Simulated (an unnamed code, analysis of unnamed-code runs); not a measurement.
# ScOF (P2_1/c): the host for defect calculations, part 3 of 3

Aim: the runs on the perfect crystal ScOF (P2_1/c) that a defect calculation needs first.

unnamed code; plane-wave PAW DFT, PBEsol; single point of the host's primitive cell on a dense mesh (the session's first sound run).

So far: The starting structure; Primitive cell on a dense mesh; Self-consistent run; Defect free supercell relaxed from its symmetric sites.

**5. Defect free supercell relaxed from displaced atoms**

This step: plane-wave PAW DFT, PBEsol; relaxation of the defect-free supercell from random displacements, a test of the host's stability (unnamed code).

Contents of pristine.rattled/input.yaml:

```yaml
crystal:
  lattice:
    - [10.3075257872, 5.1244897808, -0.011161744]
    - [-10.3075257872, 10.2489795616, 0.011161744]
    - [-1.79849901, 0.0, 10.2705875396]
  atoms:
    - { symbol: Sc, position: [0.0545831014, 0.2087187413, 0.1440173305] }
    - { symbol: Sc, position: [0.3879164347, 0.0420520746, 0.1440173305] }
    - { symbol: Sc, position: [0.721249768, 0.375385408, 0.1440173305] }
    - { symbol: Sc, position: [0.0934306213, 0.4392949814, 0.1059826695] }
    - { symbol: Sc, position: [0.4267639547, 0.2726283146, 0.1059826695] }
    - { symbol: Sc, position: [0.760097288, 0.105961648, 0.1059826695] }
    - { symbol: Sc, position: [0.278750232, 0.124614592, 0.3559826695] }
    - { symbol: Sc, position: [0.6120835653, 0.4579479254, 0.3559826695] }
    - { symbol: Sc, position: [0.9454168986, 0.2912812587, 0.3559826695] }
    - { symbol: Sc, position: [0.239902712, 0.394038352, 0.3940173305] }
    - { symbol: Sc, position: [0.5732360453, 0.2273716854, 0.3940173305] }
    - { symbol: Sc, position: [0.9065693787, 0.0607050186, 0.3940173305] }
    - { symbol: O, position: [0.0966358396, 0.3247853996, 0.0059717716] }
    - { symbol: O, position: [0.4299691729, 0.1581187329, 0.0059717716] }
    - { symbol: O, position: [0.7633025062, 0.4914520662, 0.0059717716] }
    - { symbol: O, position: [0.2341685863, 0.0060190262, 0.2440282284] }
    - { symbol: O, position: [0.5675019196, 0.3393523596, 0.2440282284] }
    - { symbol: O, position: [0.9008352529, 0.1726856929, 0.2440282284] }
    - { symbol: O, position: [0.2366974938, 0.0085479338, 0.4940282284] }
    - { symbol: O, position: [0.5700308271, 0.3418812671, 0.4940282284] }
    - { symbol: O, position: [0.9033641604, 0.1752146004, 0.4940282284] }
    - { symbol: O, position: [0.0991647471, 0.3273143071, 0.2559717716] }
    - { symbol: O, position: [0.4324980804, 0.1606476404, 0.2559717716] }
    - { symbol: O, position: [0.7658314137, 0.4939809738, 0.2559717716] }
    - { symbol: F, position: [0.0899985098, 0.1186318309, 0.3295299615] }
    - { symbol: F, position: [0.4233318431, 0.4519651642, 0.3295299615] }
    - { symbol: F, position: [0.7566651764, 0.2852984976, 0.3295299615] }
    - { symbol: F, position: [0.2948429379, 0.2662096168, 0.4204700385] }
    - { symbol: F, position: [0.6281762713, 0.0995429501, 0.4204700385] }
    - { symbol: F, position: [0.9615096046, 0.4328762834, 0.4204700385] }
[... 108 atom lines left out ...]
    - { symbol: F, position: [0.2433348236, 0.7147015024, 0.6704700385] }
    - { symbol: F, position: [0.5766681569, 0.5480348358, 0.6704700385] }
    - { symbol: F, position: [0.9100014902, 0.8813681691, 0.6704700385] }
    - { symbol: F, position: [0.0384903954, 0.5671237166, 0.5795299615] }
    - { symbol: F, position: [0.3718237287, 0.9004570499, 0.5795299615] }
    - { symbol: F, position: [0.7051570621, 0.7337903832, 0.5795299615] }
basis:
  ecutwfc: 420
  xc_grid: 2
hamiltonian:
  xc: pbesol
kpoints:
  mp_grid: { grid: [1, 1, 1] }
scf:
  occupations: { method: fermi_dirac, width: 0.01 }
  max_iter: 80
output:
  forces: true
relax:
  f_tol: 0.01
  max_steps: 120
  random_displacement: { amplitude: 0.08, seed: 57 }
checkpoint:
  write: "../pristine.rattled.run"
  compress: false
  write_wavefunctions: false
  write_every: 100000
```

Command:

```console
> dft run input.yaml --threads 4 --pin off --max-ram 15073MiB --backend cpu --events-out ev --progress --plain --runs-dir out
```

Numbers of over 12 decimals in the logs are rounded to 6 here.

The log of the run:

```text
[...]
Crystal: 144 atoms, lattice volume = 1627.194 Å³
Basis set: ecut = 420 eV, 31801 PW (Γ), exchange–correlation on 160×200×144 points (8 copies of the dense FFT grid, shifted against one another)
Bands: 720, of which v1, the nominal top of the filled ones, is band 576 counted from 1 (575 counted from 0)
Symmetry: 1 space group operations
k-points: 1
[...]
SCF iter   1: F=—  HF=-166976.228307 eV  |F-HF|=—  |Δ(HF+E_count)|=         —  Δρ=1.68e-2  dr2=3.45e0  ethr=1.77e-3  ⟨swp⟩=4.0  Hψ=2561  notcnv=0  defer=65
[...]
SCF iter   9: F=-166975.364676 eV  HF=-166975.364676 eV  |F-HF|=8.80e-8  |Δ(HF+E_count)|=   1.60e-6  Δρ=5.40e-6  dr2=4.63e-7  ethr=2.17e-10  ⟨swp⟩=3.0  Hψ=1636  notcnv=0
SCF 1 converged in 9 iterations: F = -166975.364676 eV  dr2 = 4.63e-7
[...]
relax step   1: F+E_penalty+E_count = -166975.36467584 eV  Δ(F+E_penalty+E_count) = +0.000e0 eV  max|allowed force component| = 2.066e0 eV/Å  Δτ_max = 0.0000 Å  (9 SCF iters, dr2 threshold 2.50e-6 eV, accepted)
[... the SCF cycles and remarks between the steps are left out from here to the last step ...]
relax step   2: F+E_penalty+E_count = -166979.29179702 eV  Δ(F+E_penalty+E_count) = -3.927e0 eV  max|allowed force component| = 9.655e-1 eV/Å  Δτ_max = 0.1203 Å  (7 SCF iters, dr2 threshold 1.00e-4 eV, accepted)
relax step   3: F+E_penalty+E_count = -166980.52143389 eV  Δ(F+E_penalty+E_count) = -1.230e0 eV  max|allowed force component| = 3.627e-2 eV/Å  Δτ_max = 0.0953 Å  (7 SCF iters, dr2 threshold 5.83e-5 eV, accepted)
relax step   4: F+E_penalty+E_count = -166980.52143523 eV  Δ(F+E_penalty+E_count) = -1.345e-6 eV  max|allowed force component| = 3.626e-2 eV/Å  Δτ_max = 0.0000 Å  (4 SCF iters, accepted)
SCF iter   1: F=—  HF=-166980.525261 eV  |F-HF|=—  |Δ(HF+E_count)|=         —  Δρ=7.67e-4  dr2=5.40e-3  ethr=6.28e-6  ⟨swp⟩=2.0  Hψ=1214  notcnv=0  defer=135
[...]
SCF iter   7: F=-166980.524678 eV  HF=-166980.524678 eV  |F-HF|=1.22e-8  |Δ(HF+E_count)|=   3.31e-8  Δρ=1.75e-6  dr2=3.80e-8  ethr=8.68e-12  ⟨swp⟩=3.0  Hψ=1684  notcnv=0
SCF 5 converged in 7 iterations: F = -166980.524678 eV  dr2 = 3.80e-8
relax step   5: F+E_penalty+E_count = -166980.52467826 eV  Δ(F+E_penalty+E_count) = -3.243e-3 eV  max|allowed force component| = 3.075e-3 eV/Å  Δτ_max = 0.0096 Å  (7 SCF iters, accepted)
SCF converged after 7 iterations
Free energy (F): -166980.524678 eV
[...]
Internal energy: -166980.524678 eV  (E = F + TS)
E sigma→0 (E₀):  -166980.524678 eV
Fermi energy:    9.692203 eV
[...]
--- Forces (eV/Å), atoms counted from 1 ---
  atom   1  Sc     0.00047128     0.00088122    -0.00020187
  atom   2  Sc    -0.00056714    -0.00176342    -0.00020745
  atom   3  Sc    -0.00130972     0.00074526    -0.00037234
  atom   4  Sc    -0.00144195     0.00149352    -0.00037485
  atom   5  Sc     0.00200950    -0.00090815    -0.00079235
  atom   6  Sc    -0.00034265    -0.00199249    -0.00067337
  atom   7  Sc     0.00060903    -0.00039188     0.00036198
  atom   8  Sc    -0.00024841     0.00307472    -0.00034353
  atom   9  Sc    -0.00028093     0.00055281     0.00010832
  atom  10  Sc    -0.00154496     0.00213004    -0.00080855
  atom  11  Sc    -0.00096547    -0.00018261     0.00087004
  atom  12  Sc     0.00063268    -0.00096568     0.00119063
  atom  13  O      0.00140635    -0.00156700    -0.00098617
  atom  14  O      0.00089908     0.00028725    -0.00032777
  atom  15  O     -0.00012311    -0.00018955     0.00028589
  atom  16  O      0.00132918     0.00098163    -0.00001572
  atom  17  O      0.00042014     0.00005487     0.00002572
  atom  18  O      0.00026322     0.00048349    -0.00056652
  atom  19  O      0.00039035     0.00019020     0.00020430
  atom  20  O     -0.00038742    -0.00036074     0.00070704
  atom  21  O     -0.00011625     0.00000614    -0.00072916
  atom  22  O      0.00007754    -0.00088913    -0.00078299
  atom  23  O     -0.00023947    -0.00045911     0.00026787
  atom  24  O     -0.00129877    -0.00151256    -0.00018933
  atom  25  F     -0.00127307    -0.00037683     0.00036403
  atom  26  F     -0.00071710    -0.00116874     0.00054712
  atom  27  F      0.00069040     0.00008055     0.00054723
  atom  28  F      0.00067253     0.00000423    -0.00137128
  atom  29  F      0.00122294    -0.00000212    -0.00021574
  atom  30  F      0.00196958    -0.00097829    -0.00032391
  atom  31  F     -0.00006681    -0.00105564    -0.00001995
  atom  32  F      0.00151238     0.00159265    -0.00069845
  atom  33  F      0.00127119     0.00071509     0.00061647
  atom  34  F     -0.00127990     0.00071366     0.00121599
  atom  35  F     -0.00005047    -0.00022490     0.00057843
  atom  36  F      0.00123701    -0.00028792     0.00108181
  atom  37  Sc     0.00044785    -0.00011401     0.00064657
  atom  38  Sc    -0.00168522    -0.00075598    -0.00012239
  atom  39  Sc    -0.00235280     0.00066846     0.00013450
  atom  40  Sc    -0.00093047     0.00147934    -0.00133096
[...]
atom 133  F     -0.00053059    -0.00097989    -0.00035890
  atom 134  F      0.00060631     0.00190963     0.00029364
  atom 135  F     -0.00103887    -0.00041887     0.00012004
  atom 136  F      0.00012442    -0.00027876    -0.00018702
  atom 137  F      0.00049486     0.00033013    -0.00031867
  atom 138  F     -0.00200834     0.00020649     0.00020812
  atom 139  F      0.00044739     0.00129301    -0.00042625
  atom 140  F     -0.00027230    -0.00029426     0.00029255
  atom 141  F     -0.00009934    -0.00116639    -0.00079538
  atom 142  F     -0.00002008    -0.00070392    -0.00048408
  atom 143  F      0.00032242     0.00009757     0.00048196
  atom 144  F     -0.00078574     0.00044153    -0.00084156
  max |Σ_I F_I| component: 1.24e-4 eV/Å
--- Relaxed structure (5 steps of the walk, 5 accepted, 0 SCFs on fresh bases) ---
  F+E_penalty+E_count = -166980.52467826 eV   max|allowed force component| = 3.075e-3 eV/Å
  atoms:
    - { symbol: Sc, position: [0.054277, 0.208590, 0.144188] }
    - { symbol: Sc, position: [0.387616, 0.041926, 0.144166] }
    - { symbol: Sc, position: [0.720942, 0.375245, 0.144151] }
    - { symbol: Sc, position: [0.093128, 0.439174, 0.106214] }
    - { symbol: Sc, position: [0.426450, 0.272513, 0.106191] }
    - { symbol: Sc, position: [0.759800, 0.105842, 0.106203] }
    - { symbol: Sc, position: [0.278466, 0.124492, 0.356203] }
    - { symbol: Sc, position: [0.611783, 0.457802, 0.356187] }
    - { symbol: Sc, position: [0.945118, 0.291160, 0.356214] }
[...]
- { symbol: O, position: [0.762971, 0.491338, 0.006135] }
    - { symbol: O, position: [0.233917, 0.005876, 0.244234] }
    - { symbol: O, position: [0.567253, 0.339195, 0.244218] }
    - { symbol: O, position: [0.900586, 0.172534, 0.244254] }
    - { symbol: O, position: [0.236439, 0.008394, 0.494221] }
    - { symbol: O, position: [0.569762, 0.341713, 0.494202] }
    - { symbol: O, position: [0.903097, 0.175055, 0.494239] }
    - { symbol: O, position: [0.098806, 0.327213, 0.256160] }
    - { symbol: O, position: [0.432144, 0.160548, 0.256126] }
    - { symbol: O, position: [0.765502, 0.493866, 0.256132] }
    - { symbol: F, position: [0.089699, 0.118396, 0.329625] }
    - { symbol: F, position: [0.423035, 0.451727, 0.329635] }
    - { symbol: F, position: [0.756356, 0.285074, 0.329671] }
    - { symbol: F, position: [0.294404, 0.266021, 0.420754] }
    - { symbol: F, position: [0.627739, 0.099373, 0.420703] }
    - { symbol: F, position: [0.961103, 0.432731, 0.420684] }
    - { symbol: F, position: [0.243063, 0.214722, 0.170736] }
    - { symbol: F, position: [0.576354, 0.047997, 0.170723] }
    - { symbol: F, position: [0.909678, 0.381303, 0.170653] }
    - { symbol: F, position: [0.038332, 0.067041, 0.079631] }
    - { symbol: F, position: [0.371639, 0.400375, 0.079633] }
    - { symbol: F, position: [0.704930, 0.233679, 0.079676] }
    - { symbol: Sc, position: [0.054273, 0.208583, 0.644179] }
    - { symbol: Sc, position: [0.387618, 0.041894, 0.644172] }
    - { symbol: Sc, position: [0.720945, 0.375240, 0.644156] }
    - { symbol: Sc, position: [0.093118, 0.439159, 0.606217] }
    - { symbol: Sc, position: [0.426453, 0.272475, 0.606205] }
    - { symbol: Sc, position: [0.759788, 0.105821, 0.606211] }
    - { symbol: Sc, position: [0.278460, 0.124493, 0.856196] }
    - { symbol: Sc, position: [0.611781, 0.457805, 0.856183] }
    - { symbol: Sc, position: [0.945122, 0.291166, 0.856216] }
    - { symbol: Sc, position: [0.239599, 0.393912, 0.894180] }
    - { symbol: Sc, position: [0.572942, 0.227226, 0.894162] }
    - { symbol: Sc, position: [0.906297, 0.060585, 0.894166] }
    - { symbol: O, position: [0.096290, 0.324674, 0.506164] }
    - { symbol: O, position: [0.429650, 0.157996, 0.506157] }
    - { symbol: O, position: [0.762952, 0.491346, 0.506142] }
    - { symbol: O, position: [0.233923, 0.005856, 0.744238] }
    - { symbol: O, position: [0.567251, 0.339179, 0.744217] }
    - { symbol: O, position: [0.900585, 0.172531, 0.744248] }
    - { symbol: O, position: [0.236455, 0.008393, 0.994224] }
    - { symbol: O, position: [0.569758, 0.341725, 0.994199] }
    - { symbol: O, position: [0.903110, 0.175067, 0.994239] }
    - { symbol: O, position: [0.098802, 0.327216, 0.756146] }
    - { symbol: O, position: [0.432156, 0.160521, 0.756137] }
    - { symbol: O, position: [0.765485, 0.493868, 0.756131] }
    - { symbol: F, position: [0.089708, 0.118425, 0.829650] }
    - { symbol: F, position: [0.423032, 0.451732, 0.829612] }
    - { symbol: F, position: [0.756378, 0.285108, 0.829701] }
    - { symbol: F, position: [0.294430, 0.266056, 0.920705] }
    - { symbol: F, position: [0.627768, 0.099386, 0.920695] }
    - { symbol: F, position: [0.961175, 0.432772, 0.920604] }
    - { symbol: F, position: [0.243052, 0.214676, 0.670749] }
    - { symbol: F, position: [0.576366, 0.047959, 0.670730] }
    - { symbol: F, position: [0.909662, 0.381289, 0.670648] }
    - { symbol: F, position: [0.038310, 0.067021, 0.579656] }
    - { symbol: F, position: [0.371628, 0.400348, 0.579649] }
    - { symbol: F, position: [0.704914, 0.233657, 0.579720] }
    - { symbol: Sc, position: [0.054290, 0.708587, 0.144183] }
    - { symbol: Sc, position: [0.387615, 0.541912, 0.144154] }
    - { symbol: Sc, position: [0.720970, 0.875262, 0.144163] }
    - { symbol: Sc, position: [0.093141, 0.939178, 0.106198] }
    - { symbol: Sc, position: [0.426481, 0.772494, 0.106180] }
    - { symbol: Sc, position: [0.759799, 0.605820, 0.106206] }
    - { symbol: Sc, position: [0.278462, 0.624484, 0.356199] }
    - { symbol: Sc, position: [0.611783, 0.957824, 0.356181] }
    - { symbol: Sc, position: [0.945128, 0.791164, 0.356211] }
    - { symbol: Sc, position: [0.239616, 0.893909, 0.394167] }
    - { symbol: Sc, position: [0.572950, 0.727236, 0.394144] }
    - { symbol: Sc, position: [0.906271, 0.560575, 0.394179] }
    - { symbol: O, position: [0.096330, 0.824676, 0.006167] }
    - { symbol: O, position: [0.429666, 0.658007, 0.006121] }
    - { symbol: O, position: [0.762978, 0.991353, 0.006140] }
    - { symbol: O, position: [0.233930, 0.505858, 0.244245] }
    - { symbol: O, position: [0.567269, 0.839196, 0.244215] }
    - { symbol: O, position: [0.900596, 0.672529, 0.244238] }
    - { symbol: O, position: [0.236432, 0.508384, 0.494232] }
    - { symbol: O, position: [0.569766, 0.841715, 0.494192] }
    - { symbol: O, position: [0.903091, 0.675064, 0.494223] }
    - { symbol: O, position: [0.098809, 0.827216, 0.256146] }
    - { symbol: O, position: [0.432150, 0.660545, 0.256119] }
    - { symbol: O, position: [0.765480, 0.993889, 0.256122] }
    - { symbol: F, position: [0.089697, 0.618389, 0.329658] }
    - { symbol: F, position: [0.422997, 0.951700, 0.329627] }
    - { symbol: F, position: [0.756413, 0.785130, 0.329712] }
    - { symbol: F, position: [0.294400, 0.766022, 0.420716] }
    - { symbol: F, position: [0.627774, 0.599384, 0.420652] }
    - { symbol: F, position: [0.961132, 0.932721, 0.420688] }
    - { symbol: F, position: [0.243042, 0.714677, 0.170704] }
    - { symbol: F, position: [0.576373, 0.547969, 0.170668] }
    - { symbol: F, position: [0.909724, 0.881351, 0.170692] }
    - { symbol: F, position: [0.038294, 0.567020, 0.079675] }
    - { symbol: F, position: [0.371672, 0.900365, 0.079626] }
    - { symbol: F, position: [0.704951, 0.733651, 0.079733] }
    - { symbol: Sc, position: [0.054275, 0.708584, 0.644180] }
    - { symbol: Sc, position: [0.387611, 0.541895, 0.644163] }
    - { symbol: Sc, position: [0.720958, 0.875252, 0.644152] }
    - { symbol: Sc, position: [0.093133, 0.939167, 0.606204] }
    - { symbol: Sc, position: [0.426472, 0.772485, 0.606183] }
    - { symbol: Sc, position: [0.759777, 0.605823, 0.606201] }
    - { symbol: Sc, position: [0.278471, 0.624496, 0.856185] }
    - { symbol: Sc, position: [0.611808, 0.957817, 0.856193] }
    - { symbol: Sc, position: [0.945141, 0.791165, 0.856210] }
    - { symbol: Sc, position: [0.239636, 0.893909, 0.894177] }
    - { symbol: Sc, position: [0.572970, 0.727235, 0.894152] }
    - { symbol: Sc, position: [0.906283, 0.560581, 0.894163] }
    - { symbol: O, position: [0.096308, 0.824675, 0.506159] }
    - { symbol: O, position: [0.429633, 0.657998, 0.506122] }
    - { symbol: O, position: [0.762956, 0.991347, 0.506125] }
    - { symbol: O, position: [0.233933, 0.505860, 0.744243] }
    - { symbol: O, position: [0.567271, 0.839190, 0.744218] }
    - { symbol: O, position: [0.900568, 0.672535, 0.744239] }
    - { symbol: O, position: [0.236434, 0.508414, 0.994227] }
    - { symbol: O, position: [0.569807, 0.841717, 0.994212] }
    - { symbol: O, position: [0.903118, 0.675064, 0.994235] }
    - { symbol: O, position: [0.098824, 0.827200, 0.756142] }
    - { symbol: O, position: [0.432167, 0.660539, 0.756115] }
    - { symbol: O, position: [0.765504, 0.993865, 0.756128] }
    - { symbol: F, position: [0.089725, 0.618454, 0.829690] }
    - { symbol: F, position: [0.423015, 0.951697, 0.829633] }
    - { symbol: F, position: [0.756402, 0.785097, 0.829691] }
    - { symbol: F, position: [0.294475, 0.766054, 0.920688] }
    - { symbol: F, position: [0.627782, 0.599380, 0.920662] }
    - { symbol: F, position: [0.961171, 0.932736, 0.920668] }
    - { symbol: F, position: [0.243033, 0.714638, 0.670706] }
    - { symbol: F, position: [0.576368, 0.547973, 0.670664] }
    - { symbol: F, position: [0.909731, 0.881359, 0.670714] }
    - { symbol: F, position: [0.038283, 0.567011, 0.579720] }
    - { symbol: F, position: [0.371633, 0.900346, 0.579652] }
    - { symbol: F, position: [0.704946, 0.733669, 0.579718] }
```

Run time: 2.7 min. Hardware: 4 threads of Arm Neoverse V1, shared host; peak memory 3 GiB; 11 min of CPU time.

Step by step:

```csv
step,energy less that of the first step (eV),largest force component (eV/Å)
1,0.0000,2.0657
2,-3.9271,0.9655
3,-5.1568,0.0363
4,-5.1568,0.0363
5,-5.1600,0.0031
```

The relaxation ends 36 meV an atom lower than the displaced start, with a largest force component of 0.0031 eV/Å.

**6. Results**

* supercell relaxed in its symmetry less the displaced and relaxed one: 0.000 eV
* energy an atom at the zone centre alone less that on the dense mesh: 0.001 eV

Step 5: The energy fell by 5.160 eV from the randomly displaced start; the atoms end within 0.005 Å of the sites as typed, once the mean shift is taken out. The displaced cell ends within 0.01 eV of the symmetric one relaxed in its symmetry, so no lower structure shows in this supercell. All at zero temperature.

[Logs are printed without paths, hosts, clocks, repeated set-up lines and the standing remarks that a program may print on its own settings, such as how far it seeks lower states.]

[Hosts, paths, dates, database ids (printed as entryN), source tags and the programs' standing remarks are cut or masked in the printed files.]

[Runs of the host that timed out are not shown.]

[For some hosts the program warned that the k-mesh of the response run may be too coarse for force constants and the static dielectric constant; such warnings are not always shown.]
